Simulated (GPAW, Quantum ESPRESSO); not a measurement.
**Be (Im-3m): the Be K absorption edge**

Aim: the Be K edge of Be (Im-3m) by two routes, a Lanczos recursion (XSpectra) and a sum over empty bands (GPAW), to see which features are robust.

Main program and level: Quantum ESPRESSO 7.5; core-hole supercells, plane-wave PAW LDA (first program; GPAW 26.7.0 follows as the second).

This is not the structure that Be takes at ambient pressure and room temperature (hexagonal, No. 194); it is a model or a phase of other conditions.

## Step 1: The starting structure

The structure is cubic, space group Im-3m (No. 229). Conventional cell: a = 2.506 Å, b = 2.506 Å, c = 2.506 Å, α = 90.00°, β = 90.00°, γ = 90.00°. Nearest to Be lie 8 Be at 2.17 Å.

## Step 2: The field without a hole (Quantum ESPRESSO)

A plain self-consistent run shows whether there is a gap, which decides the set-up of the core-hole run.

The PAW data sets are made with ld1.x, with reconstruction data.

File scf.in:

```
&control
   calculation='scf', prefix='x', pseudo_dir='../pp', outdir='tmp', tprnfor=.true.
/
&system
   ibrav=0, nat=1, ntyp=1, nbnd=5
   ecutwfc=40, ecutrho=220
   occupations='smearing', smearing='mv', degauss=0.015
/
&electrons
   conv_thr=1.0e-08, electron_maxstep=120
   mixing_beta=0.5
/
ATOMIC_SPECIES
Be3 1.0 Be.lda-n-kjpaw.UPF
CELL_PARAMETERS angstrom
  -1.25312095 1.25312095 1.25312095
  1.25312095 -1.25312095 1.25312095
  1.25312095 1.25312095 -1.25312095
ATOMIC_POSITIONS crystal
Be3  0.00000000 0.00000000 0.00000000
K_POINTS automatic
15 15 15 0 0 0
```

Launch:

```sh
OMP_NUM_THREADS=1 mpirun --oversubscribe --bind-to none -np 4 pw.x -nk 4 -in scf.in > scf.out
```

Log:

```text
     [... banner and references ...]
using ibrav=0 with symmetry is DISCOURAGED, use correct ibrav instead

     G-vector sticks info
     --------------------

     Using Slab Decomposition

     bravais-lattice index     =            0
     lattice parameter (alat)  =       4.1016  a.u.
     unit-cell volume          =      53.1172 (a.u.)^3
     number of atoms/cell      =            1
     number of atomic types    =            1
     number of electrons       =         2.00
     number of Kohn-Sham states=            5
     kinetic-energy cutoff     =      40.0000  Ry
     charge density cutoff     =     220.0000  Ry
     scf convergence threshold =      1.0E-08
     mixing beta               =       0.5000
     number of iterations used =            8  plain     mixing
     Exchange-correlation= SLA  PZ   NOGX NOGC
                           (   1   1   0   0   0   0   0)

     celldm(1)=   4.101592  celldm(2)=   0.000000  celldm(3)=   0.000000
     celldm(4)=   0.000000  celldm(5)=   0.000000  celldm(6)=   0.000000

     crystal axes: (cart. coord. in units of alat)
               a(1) = (  -0.577350   0.577350   0.577350 )
               a(2) = (   0.577350  -0.577350   0.577350 )
               a(3) = (   0.577350   0.577350  -0.577350 )

     reciprocal axes: (cart. coord. in units 2 pi/alat)
               b(1) = ( -0.000000  0.866025  0.866025 )
               b(2) = (  0.866025 -0.000000  0.866025 )
               b(3) = (  0.866025  0.866025  0.000000 )

     PseudoPot. #1 for Be:     Pseudo is Projector augmented-wave + core cor, Zval =  2.0

     atomic species   valence    mass     pseudopotential
     Be3               2.00     1.00000     Be( 1.00)

     48 Sym. Ops., with inversion, found

   Cartesian axes

     site n.     atom                  positions (alat units)
         1        Be3    tau(   1) = (   0.0000000   0.0000000   0.0000000  )

     number of k points=   120  Marzari-Vanderbilt smearing, width (Ry)=  0.0150

     Number of k-points >= 100: set verbosity='high' to print them.

     Dense  grid:     2899 G-vectors     FFT dimensions: (  20,  20,  20)

     Smooth grid:     1865 G-vectors     FFT dimensions: (  18,  18,  18)

     Initial potential from superposition of free atoms

     starting charge       1.9998, renormalised to       2.0000
     Starting wfcs are    4 randomized atomic wfcs +    1 random wfcs
     Checking if some PAW data can be deallocated...

     per-process dynamical memory:     7.3 Mb

     Self-consistent Calculation

     iteration #  1     ecut=    40.00 Ry     beta= 0.50
     Davidson diagonalization with overlap
     ethr =  1.00E-02,  avg # of iterations =  6.0

     Threshold (ethr) on eigenvalues was too large:
     Diagonalizing with lowered threshold

     Davidson diagonalization with overlap
     c_bands:  1 eigenvalues not converged
     c_bands:  1 eigenvalues not converged
     c_bands:  1 eigenvalues not converged
     c_bands:  1 eigenvalues not converged
     ethr =  9.79E-06,  avg # of iterations = 10.7

     total energy              =      -6.44182529 Ry
     estimated scf accuracy    <       0.00014965 Ry

     iteration #  2     ecut=    40.00 Ry     beta= 0.50
     Davidson diagonalization with overlap
     ethr =  7.48E-06,  avg # of iterations =  1.4

     total energy              =      -6.44225725 Ry
     estimated scf accuracy    <       0.00003868 Ry

     iteration #  3     ecut=    40.00 Ry     beta= 0.50
     Davidson diagonalization with overlap
     ethr =  1.93E-06,  avg # of iterations =  1.9

     total energy              =      -6.44225858 Ry
     estimated scf accuracy    <       0.00000001 Ry

     iteration #  4     ecut=    40.00 Ry     beta= 0.50
     Davidson diagonalization with overlap
     ethr =  5.62E-10,  avg # of iterations =  4.5

     total energy              =      -6.44225898 Ry
     estimated scf accuracy    <       0.00000002 Ry

     iteration #  5     ecut=    40.00 Ry     beta= 0.50
     Davidson diagonalization with overlap
     ethr =  5.62E-10,  avg # of iterations =  1.1

     End of self-consistent calculation

     Number of k-points >= 100: set verbosity='high' to print the bands.

     the Fermi energy is     8.7045 ev

!    total energy              =      -6.44225898 Ry
     total all-electron energy =       -29.202254 Ry
     estimated scf accuracy    <          2.1E-09 Ry
     smearing contrib. (-TS)   =      -0.00000790 Ry
     internal energy E=F+TS    =      -6.44225108 Ry

     The total energy is F=E-TS. E is the sum of the following terms:
     one-electron contribution =       2.09857226 Ry
     hartree contribution      =       0.00037475 Ry
     xc contribution           =      -1.64701705 Ry
     ewald contribution        =      -3.07360500 Ry
     one-center paw contrib.   =      -3.82057604 Ry

     convergence has been achieved in   5 iterations

     Forces acting on atoms (cartesian axes, Ry/au):

     atom    1 type  1   force =     0.00000000    0.00000000    0.00000000

     Total force =     0.000000     Total SCF correction =     0.000000

     XML data file, charge density, pseudopotentials, collected wavefunctions

=------------------------------------------------------------------------------=
   JOB DONE.
=------------------------------------------------------------------------------=
```

Run time: 1.2 s. Hardware: 4 MPI ranks of Arm Neoverse V2, shared host; peak memory 0.04 GiB.

Absorbing atoms carry a label of their own (element plus a letter or digit), as the spectrum program needs them as separate species.

The mesh shows no gap, so the system is treated as a metal and the core electron is put at the Fermi level (neutral cell).

## Step 3: Spectrum without a core hole, Be atom 1 (Quantum ESPRESSO)

Without a hole the spectrum is the empty density of states of the right symmetry on the absorber, weighted by matrix elements. It needs only the small cell and serves as the baseline.

The absorber has 8 Be at 2.17 Å and 6 Be at 2.51 Å (cube and octahedron, as in bcc, site symmetry m-3m).

File xspectra.in:

```
&input_xspectra
   calculation='xanes_dipole', edge='K'
   prefix='x', outdir='tmp', xiabs=1, xe0=8.7045
   xonly_plot=.false., x_save_file='xanes.sav'
   xniter=3000, xcheck_conv=20, xerror=0.005
   xcoordcrys=.false., xepsilon(1)=1, xepsilon(2)=0, xepsilon(3)=0
/
&plot
   xnepoint=413, xemin=-10, xemax=45, terminator=.true., cut_occ_states=.true.
   xgamma=0.4
/
&pseudos
   filecore='../Be.wfc'
/
&cut_occ
   cut_desmooth=0.1, cut_stepl=0.05, cut_stepu=0.05, cut_ierror=1e-5
/
16 16 16 0 0 0
```

Launch:

```sh
OMP_NUM_THREADS=1 mpirun --oversubscribe --bind-to none -np 4 xspectra.x -nk 4 -in xspectra.in > xspectra.out
```

Log:

```text
     [... banner and references ...]
Reading input_file

     calculation: xanes_dipole

     xepsilon  [cartesian coordinates]:   1.000000   0.000000   0.000000

     xonly_plot: FALSE
        => complete calculation: Lanczos + spectrum plot

     filecore (core-wavefunction file): ../Be.wfc

     main plot parameters:
        cut_occ_states: TRUE
        gamma_mode:  constant
        -> using xgamma [eV]:  0.40
        xemin [eV]: -10.00
        xemax [eV]:  45.00
        xnepoint:  413
        xe0 [eV]:   8.704500 (energy zero read in input file)

[...]
Results of STEP 1 successfully written in x_save_file
     x_save_file name:
     ->  xanes.sav
     x_save_file version:  2

     ... End STEP 1 ...

     ... Begin STEP 2 ...

     The spectrum is calculated using the following parameters:
        xe0 [eV]:    8.7045
        the occupied states are elimintate from the spectrum
        xemin [eV]: -10.00
        xemax [eV]:  45.00
        xnepoint:  413
        constant broadening parameter [eV]:    0.400
        Core level energy [eV]:  -111.5
         (from electron binding energy of neutral atoms in X-ray data booklet)

     Cross-section successfully written in xanes.dat

     ... End STEP 2 ...

                                END JOB XSpectra
```

Wall time 16 s (4 MPI ranks); peak memory 0.27 GiB.

The Be K spectrum, Be atom 1, no core hole (energy from the energy zero of the input (xe0, at the border of filled and empty states); intensity scaled to a mean of 1 over the first 20 eV; the points at xe0, where the cut of filled states can leave a spike, are interpolated):

```tsv
E (eV)	intensity
-2.00	0.03
-1.25	0.05
-0.50	0.10
0.25	0.27
1.00	0.50
1.75	0.51
2.50	0.54
3.25	0.50
4.00	0.66
4.75	0.64
5.50	0.80
6.25	0.76
7.00	0.91
7.75	0.76
8.50	0.97
9.25	0.85
10.00	1.10
10.75	1.11
11.50	1.46
12.25	1.34
13.00	1.34
13.75	1.38
14.50	1.45
15.25	1.90
16.00	2.06
16.75	1.85
17.50	1.27
18.25	0.92
19.00	0.54
19.75	0.38
20.50	0.42
21.25	0.32
22.00	0.36
22.75	0.40
23.50	0.49
24.25	0.52
25.00	0.68
25.75	0.87
26.50	1.14
27.25	0.86
28.00	0.81
28.75	0.88
29.50	0.80
30.25	0.85
31.00	0.82
31.75	0.82
```

Main maxima below 24 eV (height): 2.8 eV (0.58), 7.1 eV (0.93), 8.6 eV (0.98), 10.3 eV (1.22), 11.6 eV (1.48), 13.5 eV (1.49) and 16.3 eV (2.07). A K edge sees empty p states on the absorber.

## Step 4: Another broadening

The final state's lifetime shortens with energy, so measured features broaden above the edge; the saved Lanczos coefficients are redrawn with a width that grows.

File xspectra_plot.in:

```
&input_xspectra
   calculation='xanes_dipole', edge='K'
   prefix='x', outdir='tmp', xiabs=1, xe0=8.7045
   xonly_plot=.true., x_save_file='xanes.sav'
   xniter=3000, xcheck_conv=20, xerror=0.005
   xcoordcrys=.false., xepsilon(1)=1, xepsilon(2)=0, xepsilon(3)=0
/
&plot
   xnepoint=413, xemin=-10, xemax=45, terminator=.true., cut_occ_states=.true.
   gamma_mode='variable', gamma_energy(1)=4, gamma_energy(2)=25, gamma_value(1)=0.3, gamma_value(2)=2.5
/
&pseudos
   filecore='../Be.wfc'
/
&cut_occ
   cut_desmooth=0.1, cut_stepl=0.05, cut_stepu=0.05, cut_ierror=1e-5
/
16 16 16 0 0 0
```

Launch:

```sh
OMP_NUM_THREADS=1 xspectra.x -in xspectra_plot.in > xspectra_plot.out
```

Log:

```text
     [... banner and references ...]
Reading input_file
     -------------------------------------------------------------------------

     calculation: xanes_dipole

     xonly_plot: TRUE
        => only the spectrum plot

     main plot parameters:
        cut_occ_states: TRUE
        gamma_mode:  variable
        -> first, constant up to point ( 4.00, 0.30) [eV]
        -> then, linear up to point (25.00, 2.50) [eV]
        -> finally, constant up to xemax
        xemin [eV]: -10.00
        xemax [eV]:  45.00
        xnepoint:  413
[...]
xemin [eV]: -10.00
        xemax [eV]:  45.00
        xnepoint:  413
        energy-dependent broadening parameter:
         -> first, constant up to point ( 4.00, 0.30) [eV]
         -> then, linear up to point (25.00, 2.50) [eV]
         -> finally, constant up to xemax
        Core level energy [eV]:  -111.5
         (from electron binding energy of neutral atoms in X-ray data booklet)

     Cross-section successfully written in xanes.dat

     -------------------------------------------------------------------------
                                END JOB XSpectra
     -------------------------------------------------------------------------
[key lines of the parts left out:]
Fermi level [eV]:   9.0195
```

Elapsed: 21 s, on 1 MPI rank; peak memory 0.33 GiB.

With a Lorentzian half width 0.3 eV up to 4 eV, rising linearly to 2.5 eV at 25 eV, the maxima are 0.9 eV (0.57), 2.8 eV (0.65), 4.2 eV (0.82), 5.8 eV (0.87), 7.1 eV (0.91) and 15.5 eV (1.58).

## Step 5: Reference energy of the supercell (Quantum ESPRESSO)

The photon energy needs a difference of total energies, so the cell and mesh of the coming hole run are first run without a hole.

File scf.in:

```
&control
   calculation='scf', prefix='x', pseudo_dir='../pp', outdir='tmp', tprnfor=.true.
/
&system
   ibrav=0, nat=15, ntyp=1, nbnd=19
   ecutwfc=40, ecutrho=220
   occupations='smearing', smearing='mv', degauss=0.015
/
&electrons
   conv_thr=1.5e-07, electron_maxstep=120
   mixing_beta=0.5
/
ATOMIC_SPECIES
Be 1.0 Be.lda-n-kjpaw.UPF
CELL_PARAMETERS angstrom
  3.75936285 -1.25312095 -3.75936285
  3.75936285 -3.75936285 1.25312095
  -3.75936285 -1.25312095 -3.75936285
ATOMIC_POSITIONS crystal
Be   0.00000000 0.00000000 0.00000000
Be   0.26666667 0.20000000 0.13333333
Be   0.53333333 0.40000000 0.26666667
Be   0.13333333 0.60000000 0.06666667
Be   0.80000000 0.60000000 0.40000000
Be   0.66666667 0.00000000 0.33333333
Be   0.06666667 0.80000000 0.53333333
Be   0.40000000 0.80000000 0.20000000
Be   0.93333333 0.20000000 0.46666667
Be   0.20000000 0.40000000 0.60000000
Be   0.46666667 0.60000000 0.73333333
Be   0.33333333 0.00000000 0.66666667
Be   0.73333333 0.80000000 0.86666667
Be   0.60000000 0.20000000 0.80000000
Be   0.86666667 0.40000000 0.93333333
K_POINTS automatic
6 6 6 0 0 0
```

Launch:

```sh
OMP_NUM_THREADS=1 mpirun --oversubscribe --bind-to none -np 4 pw.x -nk 4 -in scf.in > scf.out
```

Log:

```text
     [... banner and references ...]
[banner, memory and clock lines left out]
Found identity + (  0.2667  0.2000  0.1333) symmetry
     This is a supercell, fractional translations are disabled
     using ibrav=0 with symmetry is DISCOURAGED, use correct ibrav instead

     G-vector sticks info

     bravais-lattice index     =            0
     lattice parameter (alat)  =      10.3221  a.u.
     unit-cell volume          =     796.7587 (a.u.)^3
[...]
atom    3 type  1   force =     0.00000626   -0.00000002    0.00000943
[...]
atom   14 type  1   force =     0.00000000   -0.00001050   -0.00000475
     atom   15 type  1   force =    -0.00000626   -0.00000002    0.00000943

     Total force =     0.000039     Total SCF correction =     0.000033
     SCF correction compared to forces is large: reduce conv_thr to get better values

     XML data file, charge density, pseudopotentials, collected wavefunctions
[key lines of the parts left out:]
!    total energy              =     -96.63430401 Ry
the Fermi energy is     8.8898 ev
convergence has been achieved in   6 iterations
```

Elapsed: 15 s, on 4 MPI ranks; peak memory 0.09 GiB.

Reference energy: -5959.759 eV with the cores included.

## Step 6: The atom with a core hole (Quantum ESPRESSO)

The frozen core must hold the hole, so the absorber gets a data set of its own.

File Be.lda-n-kjpaw-1sch.ld1.in:

```
&input
   title='Be', zed=4., rel=1, iswitch=3, dft='PZ',
   config='1s1 2s2 2p1'
/
&inputp
   file_pseudopw='Be.lda-n-kjpaw-1sch.UPF', author='',
   lpaw=.true.,
   pseudotype=3,
   lloc=-1,
   rcloc=0.9,
   which_augfun='PSQ',
   rmatch_augfun_nc=.true.,
   nlcc=.true.,
   new_core_ps=.true.,
   rcore=1.2,
   tm=.true.,
   zval=3,
   lgipaw_reconstruction=.true., use_paw_as_gipaw=.true.
/
4
2S  1  0  2.00  0.00  1.40  1.80  0.0
2S  2  0  0.00  6.50  1.40  1.80  0.0
2P  2  1  1.00  0.00  1.70  1.80  0.0
2P  2  1  0.00  6.30  1.70  1.80  0.0
```

Launch:

```sh
ld1.x < Be.lda-n-kjpaw-1sch.ld1.in > Be.lda-n-kjpaw-1sch.ld1.out
```

Log:

```text
     [... banner and references ...]
PAW data will be used for GIPAW calculation
     --------------------------- All-electron run ----------------------------

     Be
     scalar relativistic calculation

     atomic number is  4.00
     dft =PZ   lsd =0 sic =0 latt =0  beta=0.20 tr2=1.0E-14
     Exchange-correlation= PZ
                           (   1   1   0   0   0   0   0)
     mesh =1041 r(mesh) = 100.85720 a.u. xmin = -7.00 dx = 0.01250
     1 Ry =  13.60569312 eV, c = 137.03599908

     n l     nl                  e(Ry)          e(Ha)          e(eV)
     1 0     1S 1( 1.00)       -10.0231        -5.0116      -136.3719
     2 0     2S 1( 2.00)        -0.6026        -0.3013        -8.1987
     2 1     2P 1( 1.00)        -0.3187        -0.1593        -4.3360

     final scf error:  9.4E-15 reached in  23 iterations

     Etot =     -20.246821 Ry,     -10.123410 Ha,    -275.472027 eV

     Ekin =      20.019801 Ry,      10.009900 Ha,     272.383262 eV
     Encl =     -46.578626 Ry,     -23.289313 Ha,    -633.734485 eV
     Eh   =       9.776597 Ry,       4.888298 Ha,     133.017373 eV
     Exc  =      -3.464592 Ry,      -1.732296 Ha,     -47.138176 eV

     normalization and overlap integrals

     s(1S/1S) =  1.000000  <r> =   0.3930  <r2> =    0.2083  r(max) =   0.2563
     s(1S/2S) = -0.000058
     s(2S/2S) =  1.000000  <r> =   2.1552  <r2> =    5.5878  r(max) =   1.6925
     s(2P/2P) =  1.000000  <r> =   2.2104  <r2> =    6.2684  r(max) =   1.5507

     ------------------------ End of All-electron run ------------------------

     --------------------- Generating PAW atomic setup --------------------

      Generating local potential from pseudized AE potential:
      Matching radius rcloc =   0.9000

[...]
(   1   1   0   0   0   0   0)
     mesh =1041 r(mesh) = 100.85720 a.u. xmin = -7.00 dx = 0.01250
     1 Ry =  13.60569312 eV, c = 137.03599908

     n l     nl                  e(Ry)          e(Ha)          e(eV)
[...]
final scf error:  9.4E-15 reached in  23 iterations

     Etot =     -20.246821 Ry,     -10.123410 Ha,    -275.472027 eV

     Ekin =      20.019801 Ry,      10.009900 Ha,     272.383262 eV
     Encl =     -46.578626 Ry,     -23.289313 Ha,    -633.734485 eV
     Eh   =       9.776597 Ry,       4.888298 Ha,     133.017373 eV
     Exc  =      -3.464592 Ry,      -1.732296 Ha,     -47.138176 eV

     normalization and overlap integrals

     s(1S/1S) =  1.000000  <r> =   0.3930  <r2> =    0.2083  r(max) =   0.2563
     s(1S/2S) = -0.000058
     s(2S/2S) =  1.000000  <r> =   2.1552  <r2> =    5.5878  r(max) =   1.6925
     s(2P/2P) =  1.000000  <r> =   2.2104  <r2> =    6.2684  r(max) =   1.5507

     ------------------------ End of All-electron run ------------------------

     ---------------------- Testing the pseudopotential ----------------------

     Be
     scalar relativistic calculation

     atomic number is  4.00   valence charge is  3.00
     dft = SLA  PZ   NOGX NOGC   lsd =0 sic =0 latt =0  beta=0.20 tr2=1.0E-14
     mesh =1041 r(mesh) = 100.85720 xmin = -7.00 dx = 0.01250

     n l     nl             e AE (Ry)        e PS (Ry)    De AE-PS (Ry)
     1 0     2S   1( 2.00)       -0.60259       -0.60259        0.00000
     2 1     2P   1( 1.00)       -0.31869       -0.31869        0.00000

     eps = 1.3E-15  iter =  3

     Etot =     -20.246821 Ry,     -10.123410 Ha,    -275.472027 eV
     Etotps =    -6.665767 Ry,      -3.332884 Ha,     -90.692381 eV

     Ekin =       5.081042 Ry,       2.540521 Ha,      69.131094 eV
     Encl =     -12.063194 Ry,      -6.031597 Ha,    -164.128116 eV
     Ehrt =       3.780977 Ry,       1.890488 Ha,      51.442811 eV
     Ecxc =      -3.464592 Ry,      -1.732296 Ha,     -47.138170 eV
     (Ecc =      -0.105260 Ry,      -0.052630 Ha,      -1.432134 eV)

     ---------------------- End of pseudopotential test ----------------------
```

Run time: 0.61 s. Hardware: 1 MPI rank; peak memory 0.12 GiB.

Removing the core electron and adding it to the valence shell costs the free atom 117.7 eV.

(Part 1 of 4 ends here.)

[Banner, clock and machine lines of the logs are left out without a mark of their own.]

[Logs are printed without paths, hosts, clocks, repeated set-up lines and the standing remarks that a program may print on its own settings, such as how far it seeks lower states.]

[Hosts, paths, dates, database ids (printed as entryN), source tags and the programs' standing remarks are cut or masked in the printed files.]

[Lists of maxima count a maximum above −3 eV only where it reaches 4 % of the highest in the window and stands out from its surroundings by 2 % of it (1.5 % where it reaches 55 %); shoulders and weaker maxima are passed over, and of the rest the first, up to two pre-edge ones and the few strongest are named.]
